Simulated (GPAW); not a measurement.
# Angle-resolved view of bilayer T-TaS2, part 5 of 5

Wanted: the bands by layer, the work function or ionisation potential, and valence spectra of bilayer T-TaS2. The plain 1×1 cell leaves out the charge-density wave that the real sheet forms. Spin–orbit coupling is left out of the bands unless a step names it.

GPAW 26.7.0; DFT, LDA, PAW datasets of GPAW, plane waves, scalar-relativistic.

So far, work function, upper face (eV): step 3 (relaxation) 5.33; step 4 (bands by layer) 5.33; step 5 (before relaxation) 5.32.

## 6. Other settings

This step: DFT, LDA, PAW datasets of GPAW, plane waves, scalar-relativistic; changed: kpts = [8, 8, 1] (GPAW 26.7.0).

Other settings are tried.

The input, run.py:

```python
import json
import numpy as np
from ase import Atoms
from ase.parallel import paropen
from gpaw import GPAW, PW, FermiDirac, Mixer, MixerDif, setup_paths

atoms = Atoms(['S', 'Ta', 'S', 'S', 'Ta', 'S'],
              cell=[[3.294914, 1e-06, 0.0], [-1.647456, 2.853476, 0.0], [0.0, 0.0, 24.379711]],
              scaled_positions=[[0.333332, 0.666656, 0.683671], [0.666668, 0.333337, 0.620902], [7e-06, -1.6e-05, 0.558226], [0.666666, 0.33334, 0.441845], [2e-06, -7e-06, 0.379118], [0.333327, 0.666681, 0.316298]],
              pbc=(True, True, True))
params = dict(mode=PW(420),
              xc='LDA',
              kpts={'size': (8, 8, 1), 'gamma': True},
              occupations=FermiDirac(0.05),
              nbands=-8,
              maxiter=200,
              txt='gs.txt',
              mixer=Mixer(0.05, 8, 80))
atoms.calc = calc = GPAW(**params)
atoms.get_potential_energy()
ef = calc.get_fermi_level()
nk, ns = len(calc.get_ibz_k_points()), calc.get_number_of_spins()
out = dict(free=atoms.get_potential_energy(force_consistent=True), ef=ef, nel=calc.get_number_of_electrons(), cell=atoms.cell[:], frac=atoms.get_scaled_positions(wrap=False),
           eig=[[calc.get_eigenvalues(k, s) for k in range(nk)] for s in range(ns)], forces=atoms.get_forces(apply_constraint=False))
out['v'] = calc.get_electrostatic_potential().mean(axis=(0, 1))
dos = calc.dos(shift_fermi_level=False)
e = ef + np.arange(-30, 12, 0.05)
out['e'], out['dos'] = e - ef, dos.raw_dos(e, width=0.15)
with paropen('out.json', 'w') as f:
    json.dump(out, f, default=lambda a: a.tolist())
```

Launch:

```
$ OMP_NUM_THREADS=1 mpirun -n 4 gpaw python run.py > run.log
```

What it wrote:

```text
__  _  _
 | _ |_)|_||  |
 |__||  | ||/\| - 26.7.0

units:  Angstrom and eV
cores:  4
OpenMP: True

Versions:

Paths:

Git-hashes:

OMP_NUM_THREADS: 1

Environment variables:
  GPAW_CPUPY:          False
  GPAW_DEBUG:          False
  GPAW_MPI_BACKEND:    cgpaw
  GPAW_MPI_OPTIONS:    None
  GPAW_NO_C_EXTENSION: False
  GPAW_NO_GPU_MPI:     False
  GPAW_TRACE:          False
  GPAW_USE_GPUS:       False

Input parameters:
  mode=PW(ecut=420.0),
  kpts=MonkhorstPack(size=(8, 8, 1), gamma=True),
  maxiter=200,
  mixer=Pulay(name='pulay', nmaxold=8, beta=0.05, weight=80, sigma=0.015, g_ss=None),
  nbands=-8,
  occupations=Occupations(name='fermi-dirac', width=0.05, fixmagmom=False),
  xc=XC(name='LDA')

Diagonalizing LCAO Hamiltonian
Converting LCAO to pw mode

         S

            Ta

       S

            S

       Ta
         S

Atoms  # Å, Bohr magnetons
|   | symbol |         x |         y |         z |    initial magnetic moments |
|---|--------|-----------|-----------|-----------|-----------------------------|
| 0 |      S |  0.000014 |  1.902287 | 16.667701 | ( 0.0000,  0.0000,  0.0000) |
| 1 |     Ta |  1.647456 |  0.951170 | 15.137411 | ( 0.0000,  0.0000,  0.0000) |
| 2 |      S |  0.000049 | -0.000046 | 13.609389 | ( 0.0000,  0.0000,  0.0000) |
| 3 |      S |  1.647444 |  0.951178 | 10.772053 | ( 0.0000,  0.0000,  0.0000) |
| 4 |     Ta |  0.000018 | -0.000020 |  9.242787 | ( 0.0000,  0.0000,  0.0000) |
| 5 |      S | -0.000044 |  1.902359 |  7.711254 | ( 0.0000,  0.0000,  0.0000) |

Unit cell  # Å
| periodic |         x |        y |         z |   lengths |     angles |
|----------|-----------|----------|-----------|-----------|------------|
|      yes |  3.294914 | 0.000001 |  0.000000 |  3.294914 |  90.000000 |
|      yes | -1.647456 | 2.853476 |  0.000000 |  3.294911 |  90.000000 |
|      yes |  0.000000 | 0.000000 | 24.379711 | 24.379711 | 119.999996 |

Number of symmetries: 1
Symmetry operations  # r_c * U_cc + t_c -> r_c
|   | kind |            matrix            |
|---|------|------------------------------|
| 0 |  E   |  1, 0, 0,  0, 1, 0,  0, 0, 1 |

BZ-sampling:
  Number of BZ points: 64
  Number of IBZ points: 34

  Monkhorst-Pack size: [8, 8, 1]
  Monkhorst-Pack shift: [0.0625, 0.0625, 0.0]

K-points  # in reciprocal-cell coordinates
|     |                                coordinates |     weight |
|-----|--------------------------------------------|------------|
|   0 | (  0.00000000,   0.00000000,   0.00000000) | 0.01562500 |
|   1 | (  0.00000000,   0.12500000,   0.00000000) | 0.03125000 |
|   2 | (  0.00000000,   0.25000000,   0.00000000) | 0.03125000 |
|   3 | (  0.00000000,   0.37500000,   0.00000000) | 0.03125000 |
|   4 | (  0.00000000,   0.50000000,   0.00000000) | 0.01562500 |
|   5 | (  0.12500000,  -0.37500000,   0.00000000) | 0.03125000 |
|   6 | (  0.12500000,  -0.25000000,   0.00000000) | 0.03125000 |
|   7 | (  0.12500000,  -0.12500000,   0.00000000) | 0.03125000 |
|   8 | (  0.12500000,   0.00000000,   0.00000000) | 0.03125000 |
|   9 | (  0.12500000,   0.12500000,   0.00000000) | 0.03125000 |
| ... |                                            |            |
|  33 | (  0.50000000,   0.50000000,   0.00000000) | 0.01562500 |

Plane wave coefficients: 4539
Cutoff: 420.0 eV

Spin-components: 1 (collinear spins)
Bands:           33
Projectors:      32
Spin-degeneracy: 2
Datatype:        complex128

  Storage: CPU
  Wave functions: 81_376_416 bytes (20_344_104 per core)
  Projectors: 64_114_752 bytes (16_028_688 per core)

Parallelization:
  kpt:    4
  domain: 1
  band:   1

Density:
  Valence electrons: 50.0
  Components: 1
  Grid points: [ 16  16 120]
  Charge: 0.0  # |e|

Potential:
  Grid points: [ 16  16 120]

species:
  S:
    name:    Sulfur
    Z:       16.0
    valence: 6
    core:    10
    charge:  0.0  # [|e|]
    file:    S.LDA.gz
    compensation charges:
      type: gauss
      rc: 0.24  # [Å]
      lmax: 2
    cutoffs:
      filter: 1.77  # [Å]
      core: 1.66  # [Å]
    projectors
    | kind |    occ | energy [eV] | rcut [Å] |
    |------|--------|-------------|----------|
    |   3s |  2.000 |     -17.278 |    0.974 |
    |   3p |  4.000 |      -7.106 |    0.979 |
    |    s |        |       9.933 |    0.974 |
    |    p |        |      20.105 |    0.979 |
    |    d |        |       0.000 |    0.900 |

    Using partial waves for S as LCAO basis

  Ta:
    name:    Tantalum
    Z:       73.0
    valence: 13
    core:    60
    charge:  0.0  # [|e|]
    file:    Ta.LDA.gz
    compensation charges:
      type: gauss
      rc: 0.42  # [Å]
      lmax: 2
    cutoffs:
      filter: 2.36  # [Å]
      core: 3.45  # [Å]
    projectors
    | kind |    occ | energy [eV] | rcut [Å] |
    |------|--------|-------------|----------|
    |   5s |  2.000 |     -72.979 |    1.365 |
    |   6s |  2.000 |      -5.599 |    1.365 |
    |   5p |  6.000 |     -39.590 |    1.349 |
    |   6p |  0.000 |      -1.483 |    1.349 |
    |   5d |  3.000 |      -3.794 |    1.307 |
    |    d |        |      23.417 |    1.307 |

    Using partial waves for Ta as LCAO basis

Reference energy: -891142.974937  # eV

eigensolver:
  PPCG
  Converge bands: occupied
  niter=2

density mixing:
  Pulay-Mixer
  Linear mixing parameters: 0.05
  Old densities: 8
  Fourier metric: weight=80, sigma=0.015

occupation numbers:
  Fermi-Dirac:
    width: 0.0500  # eV

poisson solver:
  ecut: 3360.0  # eV

xc functional:
  name: None

Initialization done in: 1.855 s

convergence criteria:
- Maximum [total energy] change in last 3 cyles: 0.0005 eV / valence electron
- Maximum integral of absolute [dens]ity change: 0.0001 electrons / valence electron
- Maximum integral of absolute [eigenst]ate change: 4e-08 eV^2 / valence electron
maximum number of iterations: 200

SCF iterations
|iter     |     time |      energy | eigst |  dens |
|---------|----------|-------------|-------|-------|
|iter:   1|       0s |  -47.976803 | +0.29 |       |
|iter:   2|       2s |  -47.854410 | -1.26 | -1.12 |
|iter:   3|       4s |  -47.179396 | -1.35 | -1.18 |
|iter:   4|       6s |  -47.020857 | -1.75 | -1.40 |
|iter:   5|       8s |  -47.000305 | -2.93 | -1.57 |
|iter:   6|      10s |  -46.973712 | -2.24 | -1.61 |
|iter:   7|      12s |  -47.002508 | -2.15 | -1.77 |
|iter:   8|      14s |  -46.965466 | -2.30 | -1.91 |
|iter:   9|      16s |  -46.965920 | -4.02 | -2.66 |
|iter:  10|      18s |  -46.965617c| -4.57 | -2.81 |
|iter:  11|      20s |  -46.965591c| -4.35 | -3.04 |
|iter:  12|      22s |  -46.965561c| -5.49 | -3.48 |
|iter:  13|      24s |  -46.965558c| -5.99 | -3.56 |
|iter:  14|      26s |  -46.965543c| -5.78 | -3.60 |
|iter:  15|      28s |  -46.965544c| -6.64 | -4.00 |
|iter:  16|      30s |  -46.965544c| -6.87 | -4.11c|
|iter:  17|      32s |  -46.965543c| -7.29 | -4.40c|
|iter:  18|      33s |  -46.965544c| -7.50c| -4.54c|

Converged in 18 steps
SCF loop duration: 34.881 s (1.938 s/step)
Energy contributions relative to reference atoms: (reference = -891142.974937)

Energy contributions:
  Kinetic:          47.339392
  Coulomb:         -49.182597
  Zero:             -0.422190
  External:          0.000000
  Xc:              -44.683651
  Entropy:          -0.032997
  Spinorbit:         0.000000
  ----------------------------
  Free energy:     -46.982043
  Extrapolated:    -46.965544

dipole moment: (-32.094748, 18.529629, 0.000088)  # |e|*Ang

Fermi level: 1.098
Eigenvalues  # (at kpt = [0.000, 0.000, 0.000])
| band index |      eig [eV] | occ [0-2] |
|------------|---------------|-----------|
|          0 |       -67.325 |     2.000 |
|        ... |               |           |
|         16 |        -2.620 |     2.000 |
|         17 |        -2.620 |     2.000 |
|         18 |        -2.070 |     2.000 |
|         19 |        -0.860 |     2.000 |
|         20 |         0.584 |     2.000 |
|         21 |         0.584 |     2.000 |
|         22 |         0.677 |     2.000 |
|         23 |         0.677 |     2.000 |
|         24 |         1.288 |     0.044 |
|         25 |         1.288 |     0.044 |
|         26 |         1.305 |     0.031 |
|         27 |         1.305 |     0.031 |
|         28 |         1.305 |     0.031 |
|         29 |         1.897 |     0.000 |
|         30 |         5.311 |     0.000 |
|         31 |         5.311 |     0.000 |
|         32 |         5.392 |     0.000 |

No gap
No difference between direct/indirect transitions

Forces  # eV/Ang
|        x |        y |        z |
|----------|----------|----------|
|  0.00003 |  0.00011 |  0.03229 |  # S    0
|  0.00025 | -0.00036 |  0.01711 |  # Ta   1
| -0.00028 |  0.00025 | -0.05274 |  # S    2
|  0.00006 | -0.00011 |  0.03243 |  # S    3
| -0.00035 |  0.00037 | -0.01697 |  # Ta   4
|  0.00030 | -0.00027 | -0.01213 |  # S    5

Force computation time: 0.272  # s
```

It took 39 s on 4 MPI ranks of Arm Neoverse V1, shared host.

The run finished with changed settings (kpts = [8, 8, 1]); it serves as a test.

The two runs compared:

```csv
quantity,this run,sound run,difference
free energy (eV),-46.982,-47.022,0.0395
Fermi energy (eV),1.0980,1.1497,-0.0517
"work function, upper face (eV)",5.3821,5.3302,0.0519
"work function, lower face (eV)",5.3821,5.3302,0.0519
DOS at the Fermi level (states/eV/cell),4.042,2.81,1.23
```

One result that differs is the work function, upper face, 5.38 eV against 5.33 eV.

## 7. What came out

```yaml
work_function: 5.33 eV
```

**Reading.** The Fermi level of bilayer T-TaS2 lies 5.33 eV below the vacuum. With the starting cell and positions, the work function stays within 0.02 eV. The run has no spin polarisation and ends without a clear gap; magnetic or distorted states weren't searched for. The structure comes from a computed Materials Project entry, not from a measurement. This material forms a charge-density wave below an ordering temperature, which the 1×1 cell can't hold. Small or evenly spaced maxima in the DOS and spectra can be ripples of the k-mesh. Spin–orbit coupling is left out, which matters for the heavy atoms here.

[Logs are printed without paths, hosts, clocks, repeated set-up lines and the standing remarks that a program may print on its own settings, such as how far it seeks lower states.]

[Hosts, paths, dates, database ids (printed as entryN), source tags and the programs' standing remarks are cut or masked in the printed files.]

[Maps of the electrostatic potential energy from the unnamed code leave out the sawtooth potential of an applied field or a dipole correction, so their vacuum need not be flat; work functions include it.]
